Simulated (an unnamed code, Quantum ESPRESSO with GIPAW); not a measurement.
**Shieldings and field gradients in LiScSi2O6 (Pyroxene-ideal)**

What would the 29Si NMR spectrum of LiScSi2O6 (Pyroxene-ideal) look like, and which site gives which line?

Program: Quantum ESPRESSO with GIPAW 8.0dev (patched build). Level of theory: DFT, PBEsol, plane-wave PAW (pslibrary 1.0.0 recipes), scalar-relativistic, GIPAW; a patched development version of the program. Results are calculated unless marked as measured.

**1. The structure**

The structure is monoclinic, space group C2/c (No. 15). Conventional cell: a = 9.838 Å, b = 9.092 Å, c = 5.249 Å, α = 90.00°, β = 110.10°, γ = 90.00°. Nearest to Sc lie 6 O at 2.00 to 2.24 Å. Si has 4 O at 1.61 to 1.65 Å nearest. Nearest to O lie 2 Si at 1.63 Å. O has 1 Si at 1.61 Å and 1 Sc at 2.00 Å and 1 Li at 2.06 Å nearest. Nearest to O lie 1 Si at 1.65 Å and 1 Li at 2.05 Å and 2 Sc at 2.08 to 2.24 Å. Nearest to Li lie 4 O at 2.05 to 2.06 Å. Farther neighbours and most contacts between anions are not listed.

The cell is an idealised model from the Crystallography Open Database; it need not be the form that is stable at ambient conditions.

This structure had its atoms relaxed beforehand (DFT, PBEsol, plane-wave PAW (pslibrary 1.0.0 recipes), Quantum ESPRESSO with GIPAW), starting from the database entry, since shieldings follow bond lengths closely.

**2. Self-consistent run**

GIPAW is a response on top of the ground state, so the wavefunctions come first. Their errors pass straight into the induced current, hence the tight threshold. No empty states are asked for: the response is solved without them. The mesh has a spacing of 0.33 Å⁻¹ at most. The PAW files were made with ld1.x from the pslibrary 1.0.0 recipes, with GIPAW reconstruction switched on.

Input file run_scf.py:

```python
from ase import Atoms
from ase.calculators.espresso import Espresso, EspressoProfile

atoms = Atoms(
    ['Sc', 'Sc', 'Si', 'Si', 'Si', 'Si', 'O', 'O', 'O', 'O', 'O', 'O', 'O', 'O', 'O', 'O', 'O', 'O', 'Li', 'Li'],
    cell=[
        [4.91900000, -4.54600000, 0.00000000],
        [4.91900000, 4.54600000, 0.00000000],
        [-1.80386974, 0.00000000, 4.92930573],
    ],
    scaled_positions=[
        [0.89310975, 0.10689025, 0.25000000],
        [0.10689025, 0.89310975, 0.75000000],
        [0.38711212, 0.20980834, 0.27833967],
        [0.79019166, 0.61288788, 0.22166033],
        [0.61288788, 0.79019166, 0.72166033],
        [0.20980834, 0.38711212, 0.77833967],
        [0.36326733, 0.34819547, 0.05694787],
        [0.65180453, 0.63673267, 0.44305213],
        [0.63673267, 0.65180453, 0.94305213],
        [0.34819547, 0.36326733, 0.55694787],
        [0.62076535, 0.12143155, 0.34668982],
        [0.87856845, 0.37923465, 0.15331018],
        [0.37923465, 0.87856845, 0.65331018],
        [0.12143155, 0.62076535, 0.84668982],
        [0.20450741, 0.03583748, 0.16037605],
        [0.96416252, 0.79549259, 0.33962395],
        [0.79549259, 0.96416252, 0.83962395],
        [0.03583748, 0.20450741, 0.66037605],
        [0.24811388, 0.75188612, 0.25000000],
        [0.75188612, 0.24811388, 0.75000000],
    ],
    pbc=True,
)
atoms.calc = Espresso(
    profile=EspressoProfile(command='mpirun -np 8 pw.x -nk 8', pseudo_dir='./'),
    pseudopotentials={
        'Sc': 'Sc.pbesol-spn-kjpaw_psl.1.0.0-gipaw.UPF',
        'Si': 'Si.pbesol-n-kjpaw_psl.1.0.0-gipaw.UPF',
        'O': 'O.pbesol-n-kjpaw_psl.1.0.0-gipaw.UPF',
        'Li': 'Li.pbesol-sl-kjpaw_psl.1.0.0-gipaw.UPF',
    },
    input_data={
        'control': {'calculation': 'scf', 'prefix': 'x', 'outdir': './tmp/'},
        'system': {'ecutwfc': 60, 'ecutrho': 410, 'nbnd': 58},
        'electrons': {'conv_thr': 1.0e-10, 'mixing_beta': 0.7, 'electron_maxstep': 100},
    },
    kpts=(3, 3, 4),
    koffset=(0, 0, 0),
)
print('energy', atoms.get_potential_energy(), 'eV')
```

ASE writes espresso.pwi from it and starts pw.x, whose log goes to espresso.pwo.

The run is started by

```console
$ python run_scf.py
```

What it wrote:

```text
Warning: card &CELL ignored
Warning: card &FCP ignored
Warning: card &RISM ignored

     using ibrav=0 with symmetry is DISCOURAGED, use correct ibrav instead

     bravais-lattice index     =            0
     lattice parameter (alat)  =      12.6573  a.u.
     unit-cell volume          =    1487.7111 (a.u.)^3
     number of atoms/cell      =           20
     number of atomic types    =            4
     number of electrons       =       116.00
     number of Kohn-Sham states=           58
     kinetic-energy cutoff     =      60.0000  Ry
     charge density cutoff     =     410.0000  Ry
     scf convergence threshold =      1.0E-10
     mixing beta               =       0.7000
     number of iterations used =            8  plain     mixing
     Exchange-correlation= SLA-PW-PSX-PSC
                           (   1   4  10   8   0   0   0)
[...]
Sc               11.00    44.95591     Sc( 1.00)
     Si                4.00    28.08500     Si( 1.00)
     O                 6.00    15.99900     O ( 1.00)
     Li                3.00     6.94000     Li( 1.00)

      4 Sym. Ops., with inversion, found ( 2 have fractional translation)
[...]
number of k points=    14
[...]
Dense  grid:   208433 G-vectors     FFT dimensions: (  81,  81,  64)

     Smooth grid:    93413 G-vectors     FFT dimensions: (  64,  64,  50)

     Check: negative core charge=   -0.000005

     Initial potential from superposition of free atoms

     starting charge     115.9834, renormalised to     116.0000
     Starting wfcs are   94 randomized atomic wfcs

     Self-consistent Calculation

     iteration #  1     ecut=    60.00 Ry     beta= 0.70
     Davidson diagonalization with overlap
     ethr =  1.00E-02,  avg # of iterations =  1.9

     total energy              =   -1015.45988141 Ry
     estimated scf accuracy    <       5.67813065 Ry

     iteration #  2     ecut=    60.00 Ry     beta= 0.70
     Davidson diagonalization with overlap
     ethr =  4.89E-03,  avg # of iterations =  5.3

     total energy              =   -1018.91582212 Ry
     estimated scf accuracy    <       1.56096141 Ry

     iteration #  3     ecut=    60.00 Ry     beta= 0.70
     Davidson diagonalization with overlap
     ethr =  1.35E-03,  avg # of iterations =  3.2

     total energy              =   -1018.82162234 Ry
     estimated scf accuracy    <       0.57915052 Ry

[...]
c_bands: 1 eigenvalues not converged on the other pools
[...]
c_bands: 4 eigenvalues not converged on the other pools
[...]
c_bands:  1 eigenvalues not converged
[...]
total energy              =   -1019.23207703 Ry
[...]
iteration # 41     ecut=    60.00 Ry     beta= 0.70
     Davidson diagonalization with overlap
     ethr =  1.77E-12,  avg # of iterations =  1.0

     total energy              =   -1019.23207703 Ry
     estimated scf accuracy    <          2.7E-09 Ry

     iteration # 42     ecut=    60.00 Ry     beta= 0.70
     Davidson diagonalization with overlap
     ethr =  1.77E-12,  avg # of iterations =  6.1

     End of self-consistent calculation
     [one-electron energies left out]

!    total energy              =   -1019.23207703 Ry
     total all-electron energy =     -7202.155599 Ry
     estimated scf accuracy    <          2.3E-11 Ry

     The total energy is the sum of the following terms:
     one-electron contribution =    -257.36476835 Ry
     hartree contribution      =     190.45886745 Ry
     xc contribution           =    -156.46161664 Ry
     ewald contribution        =    -430.57810862 Ry
     one-center paw contrib.   =    -365.28645087 Ry

     convergence has been achieved in  42 iterations
[...]
JOB DONE.
```

It took 5.3 min on 8 MPI ranks of Intel Xeon Platinum 8559C (Emerald Rapids), shared host; peak memory 2.8 GiB.

It converged in 42 cycles to an estimated accuracy of 2e-11 Ry, on 14 irreducible k-points.

**3. Magnetic response**

The job finds the current that a weak uniform field induces (applied as a long wave, q_gipaw) and the field that this current makes at each nucleus. On atoms with p or d valence electrons much of the paramagnetic part arises close to the nucleus, where the PAW partial waves rebuild the true states. pawproj makes the reconstruction use the PAW data sets' own projectors.

Input file nmr.in:

```
&inputgipaw
  job = 'nmr'
  prefix = 'x'
  tmp_dir = './tmp/'
  restart_mode = 'from_scratch'
  verbosity = 'low'
  q_gipaw = 0.01
  spline_ps = .true.
  conv_threshold = 1.0d-11
  use_nmr_macroscopic_shape = .false.
  pawproj(1) = .true.
  pawproj(2) = .true.
  pawproj(3) = .true.
  pawproj(4) = .true.
/
```

The run is started by

```console
$ mpirun -np 8 gipaw.x -in nmr.in > nmr.out
```

What it wrote:

```text
[banner, memory and clock lines left out]
[a note of our patched build left out]

     Parallelizing q-star over 1 images

     IMPORTANT: XC functional enforced from input :
     Exchange-correlation= PBESOL
                           (   1   4  10   8   0   0   0)
     Any further DFT definition will be discarded
     Please, verify this is what you really want

     Check: negative core charge=   -0.000005
[...]
alpha_pv=     93.5568 eV

     spline_ps is .false., expect some extrapolation errors

     q-space interpolation up to    72.00 Rydberg

     GIPAW job: nmr
     NMR macroscopic correction: no
[...]
Computing the magnetic susceptibility     isolve=0    ethr=  0.1000E-10
     Starting from scratch
     k-point #    1 of    14      pool #  1    cpu time:       2.6
[...]
End of magnetic susceptibility calculation

     f-sum rule (1st term):
          -109.3401          0.0000         -0.0081
            -0.0000       -109.3405         -0.0000
            -0.0079          0.0000       -109.3634

     f-sum rule (2nd term):
            -2.7112          0.0000          0.0090
             0.0000         -2.7098          0.0000
             0.0089          0.0000         -2.6869

     f-sum rule (should be  -112.0326):
          -112.0513          0.0000          0.0009
            -0.0000       -112.0503         -0.0000
             0.0011          0.0000       -112.0503

[... susceptibilities left out ...]
     Contributions to the NMR chemical shifts: -------------------------------

     Macroscopic shape contribution in ppm:                    0.00
             0.0000          0.0000          0.0000
             0.0000          0.0000          0.0000
             0.0000          0.0000          0.0000

     Core contribution in ppm:

     Atom  1  Sc  pos: (  0.667074 -0.533618  0.183985)  core sigma:        1336.06
     Atom  2  Sc  pos: (  0.532415  0.533618  0.551956)  core sigma:        1336.06
     Atom  3  Si  pos: (  0.363419 -0.120339  0.204842)  core sigma:         836.91
     Atom  4  Si  pos: (  0.970729 -0.120339  0.163129)  core sigma:         836.91
     Atom  5  Si  pos: (  0.836070  0.120339  0.531100)  core sigma:         836.91
     Atom  6  Si  pos: (  0.228760  0.120339  0.572812)  core sigma:         836.91
     Atom  7  O   pos: (  0.507163 -0.010229  0.041910)  core sigma:         270.50
     Atom  8  O   pos: (  0.826984 -0.010229  0.326060)  core sigma:         270.50
     Atom  9  O   pos: (  0.692326  0.010229  0.694031)  core sigma:         270.50
     Atom 10  O   pos: (  0.372505  0.010229  0.409881)  core sigma:         270.50
     Atom 11  O   pos: (  0.451702 -0.338905  0.255143)  core sigma:         270.50
     Atom 12  O   pos: (  0.882445 -0.338905  0.112827)  core sigma:         270.50
     Atom 13  O   pos: (  0.747787  0.338905  0.480798)  core sigma:         270.50
     Atom 14  O   pos: (  0.317044  0.338905  0.623114)  core sigma:         270.50
     Atom 15  O   pos: (  0.133318 -0.114479  0.118027)  core sigma:         270.50
     Atom 16  O   pos: (  1.200829 -0.114479  0.249943)  core sigma:         270.50
     Atom 17  O   pos: (  1.066171  0.114479  0.617914)  core sigma:         270.50
     Atom 18  O   pos: ( -0.001340  0.114479  0.485998)  core sigma:         270.50
     Atom 19  Li  pos: (  0.667074  0.341917  0.183985)  core sigma:           0.00
     Atom 20  Li  pos: (  0.532415 -0.341917  0.551956)  core sigma:           0.00

     Bare contribution in ppm:

     Atom  1  Sc  pos: (  0.667074 -0.533618  0.183985)  bare sigma:         -16.19
[...]
Atom  2  Sc  pos: (  0.532415  0.533618  0.551956)  bare sigma:         -16.19
[...]
Atom  3  Si  pos: (  0.363419 -0.120339  0.204842)  bare sigma:         -27.57
[...]
Atom  4  Si  pos: (  0.970729 -0.120339  0.163129)  bare sigma:         -27.57
[...]
Atom  5  Si  pos: (  0.836070  0.120339  0.531100)  bare sigma:         -27.57
[...]
Atom  6  Si  pos: (  0.228760  0.120339  0.572812)  bare sigma:         -27.57
[...]
Atom  7  O   pos: (  0.507163 -0.010229  0.041910)  bare sigma:          52.68
[...]
Atom  8  O   pos: (  0.826984 -0.010229  0.326060)  bare sigma:          52.68
[...]
Atom  9  O   pos: (  0.692326  0.010229  0.694031)  bare sigma:          52.68
[...]
Atom 10  O   pos: (  0.372505  0.010229  0.409881)  bare sigma:          52.68
[...]
Atom 11  O   pos: (  0.451702 -0.338905  0.255143)  bare sigma:          17.14
[...]
Atom 12  O   pos: (  0.882445 -0.338905  0.112827)  bare sigma:          17.14
[...]
Atom 13  O   pos: (  0.747787  0.338905  0.480798)  bare sigma:          17.14
[...]
Atom 14  O   pos: (  0.317044  0.338905  0.623114)  bare sigma:          17.14
[...]
Atom 15  O   pos: (  0.133318 -0.114479  0.118027)  bare sigma:          18.55
[...]
Atom 16  O   pos: (  1.200829 -0.114479  0.249943)  bare sigma:          18.55
[...]
Atom 17  O   pos: (  1.066171  0.114479  0.617914)  para_oo sigma:           0.72
[...]
Atom 18  O   pos: ( -0.001340  0.114479  0.485998)  para_oo sigma:           0.72
[...]
Atom 19  Li  pos: (  0.667074  0.341917  0.183985)  para_oo sigma:          -0.00
[...]
Atom 20  Li  pos: (  0.532415 -0.341917  0.551956)  para_oo sigma:          -0.00
[...]
Paramagnetic US L_R Q_R contribution in ppm:

     Atom  1  Sc  pos: (  0.667074 -0.533618  0.183985)  para_lq sigma:        -372.63
[...]
Atom  2  Sc  pos: (  0.532415  0.533618  0.551956)  para_lq sigma:        -372.63
[...]
Atom  3  Si  pos: (  0.363419 -0.120339  0.204842)  para_lq sigma:           1.61
[...]
Atom  4  Si  pos: (  0.970729 -0.120339  0.163129)  para_lq sigma:           1.61
[...]
Atom  5  Si  pos: (  0.836070  0.120339  0.531100)  para_lq sigma:           1.61
[...]
Atom  6  Si  pos: (  0.228760  0.120339  0.572812)  para_lq sigma:           1.61
[...]
Atom  7  O   pos: (  0.507163 -0.010229  0.041910)  para_lq sigma:        -203.62
[...]
Atom  8  O   pos: (  0.826984 -0.010229  0.326060)  para_lq sigma:        -203.62
[...]
Atom  9  O   pos: (  0.692326  0.010229  0.694031)  para_lq sigma:        -203.62
[...]
Atom 10  O   pos: (  0.372505  0.010229  0.409881)  para_lq sigma:        -203.62
[...]
Atom 11  O   pos: (  0.451702 -0.338905  0.255143)  para_lq sigma:        -213.58
[...]
Atom 12  O   pos: (  0.882445 -0.338905  0.112827)  para_lq sigma:        -213.58
[...]
Atom 13  O   pos: (  0.747787  0.338905  0.480798)  para_lq sigma:        -213.58
[...]
Atom 14  O   pos: (  0.317044  0.338905  0.623114)  para_lq sigma:        -213.58
[...]
Atom 15  O   pos: (  0.133318 -0.114479  0.118027)  para_lq sigma:        -212.35
[...]
Atom 16  O   pos: (  1.200829 -0.114479  0.249943)  para_lq sigma:        -212.35
[...]
Atom 17  O   pos: (  1.066171  0.114479  0.617914)  para_lq sigma:        -212.35
[...]
Atom 18  O   pos: ( -0.001340  0.114479  0.485998)  para_lq sigma:        -212.35
[...]
Atom 19  Li  pos: (  0.667074  0.341917  0.183985)  para_lq sigma:          -0.16
[...]
Atom 20  Li  pos: (  0.532415 -0.341917  0.551956)  para_lq sigma:          -0.16
[...]
Total NMR chemical shifts in ppm: ---------------------------------------
     (adopting the Simpson convention for anisotropy and asymmetry)-----------

     Atom  1  Sc  pos: (  0.667074 -0.533618  0.183985)  Total sigma:         667.62
           667.6113         -0.0000         -8.2057
             0.0000        665.2284         -0.0000
            -6.1614         -0.0000        670.0182

     Sc      1    anisotropy:     12.72    eta:    0.4361
[...]
Atom  2  Sc  pos: (  0.532415  0.533618  0.551956)  Total sigma:         667.62
[... its tensor is left out ...]
     Atom  3  Si  pos: (  0.363419 -0.120339  0.204842)  Total sigma:         415.23
           409.2996        -20.1092         10.1787
            -4.5729        438.1448        -10.8525
             8.7646         -4.7900        398.2421

     Si      3    anisotropy:     44.89    eta:    0.4994
[...]
Atom  4  Si  pos: (  0.970729 -0.120339  0.163129)  Total sigma:         415.23
[... its tensor is left out ...]
     Atom  5  Si  pos: (  0.836070  0.120339  0.531100)  Total sigma:         415.23
[... its tensor is left out ...]
     Atom  6  Si  pos: (  0.228760  0.120339  0.572812)  Total sigma:         415.23
[... its tensor is left out ...]
     Atom  7  O   pos: (  0.507163 -0.010229  0.041910)  Total sigma:         186.11
           171.1708         11.8668        -11.3456
            12.2979        183.0589        -20.3434
            -6.8007        -25.0754        204.1000

     O       7    anisotropy:     54.65    eta:    0.2823
[...]
Atom  8  O   pos: (  0.826984 -0.010229  0.326060)  Total sigma:         186.11
[... its tensor is left out ...]
     Atom  9  O   pos: (  0.692326  0.010229  0.694031)  Total sigma:         186.11
[... its tensor is left out ...]
     Atom 10  O   pos: (  0.372505  0.010229  0.409881)  Total sigma:         186.11
[... its tensor is left out ...]
     Atom 11  O   pos: (  0.451702 -0.338905  0.255143)  Total sigma:          70.10
           112.2348       -108.6162        -25.8765
           -98.3842        108.0671         29.4745
           -41.4610         50.5912         -9.9925

     O      11    anisotropy:    232.65    eta:    0.1922
[...]
Atom 12  O   pos: (  0.882445 -0.338905  0.112827)  Total sigma:          70.10
[... its tensor is left out ...]
     Atom 13  O   pos: (  0.747787  0.338905  0.480798)  Total sigma:          70.10
[... its tensor is left out ...]
     Atom 14  O   pos: (  0.317044  0.338905  0.623114)  Total sigma:          70.10
[... its tensor is left out ...]
     Atom 15  O   pos: (  0.133318 -0.114479  0.118027)  Total sigma:          74.21
            32.6771        -13.6126         18.0740
           -25.5831         54.9851         16.2722
            30.1938         16.7761        134.9743

     O      15    anisotropy:    101.80    eta:    0.7677
[...]
Atom 16  O   pos: (  1.200829 -0.114479  0.249943)  Total sigma:          74.21
[... its tensor is left out ...]
     Atom 17  O   pos: (  1.066171  0.114479  0.617914)  Total sigma:          74.21
[... its tensor is left out ...]
     Atom 18  O   pos: ( -0.001340  0.114479  0.485998)  Total sigma:          74.21
[... its tensor is left out ...]
     Atom 19  Li  pos: (  0.667074  0.341917  0.183985)  Total sigma:          81.51
            80.4675         -0.0000          1.8483
             0.0000         80.3506          0.0000
             1.6290         -0.0000         83.7021

     Li     19    anisotropy:      4.43    eta:    0.2169
[...]
Atom 20  Li  pos: (  0.532415 -0.341917  0.551956)  Total sigma:          81.51
[... its tensor is left out ...]
```

The job ended after 20 min (8 MPI ranks; peak memory 1.4 GiB; 2.7 h of CPU time).

The f-sum rule is met to 0.019 of 112.0 (0.02 %). Converged shieldings require that this miss be small, but a small miss does not prove them.

From the symmetric part of each tensor, with principal values σ11 ≤ σ22 ≤ σ33: σ_iso is their mean, the span is σ33 − σ11 and the skew 3(σ_iso − σ22)/span. (gipaw.x prints an anisotropy in another convention.)

```
site  atom no.  atoms in cell  σ_iso (ppm)  span (ppm)  skew
  Sc         1              2          668          15  0.49
  Si         3              4        415.2        52.4  0.43
O(1)         7              4        186.1        59.8  0.66
O(2)        11              4         70.1       247.6  0.76
O(3)        15              4         74.2       127.8  0.19
  Li        19              2        81.51        4.75  0.73
```

The macroscopic shape term is switched off. For a spherical sample the valence susceptibility of this run would add about 8 ppm to every site, a rough estimate, since the susceptibility converges slowly and lacks part of the PAW terms. Differences within the crystal don't depend on it, but shieldings of different compounds can't be compared to better than a few ppm without it.

In this run the largest span is that of O(2) (site symmetry 1), with principal values -22.3, 7.5 and 225.2 ppm.

(Part 1 of 2 ends here.)

[Banner, clock, file and message-heading lines were taken out of the pw.x and gipaw.x logs.]

[Logs are printed without paths, hosts, clocks, repeated set-up lines and the standing remarks that a program may print on its own settings, such as how far it seeks lower states.]

[Hosts, paths, dates, database ids (printed as entryN), source tags and the programs' standing remarks are cut or masked in the printed files.]

[Where no reference line passes its bar on scatter, no shift is given, so a measured shift of this compound may stand uncompared.]
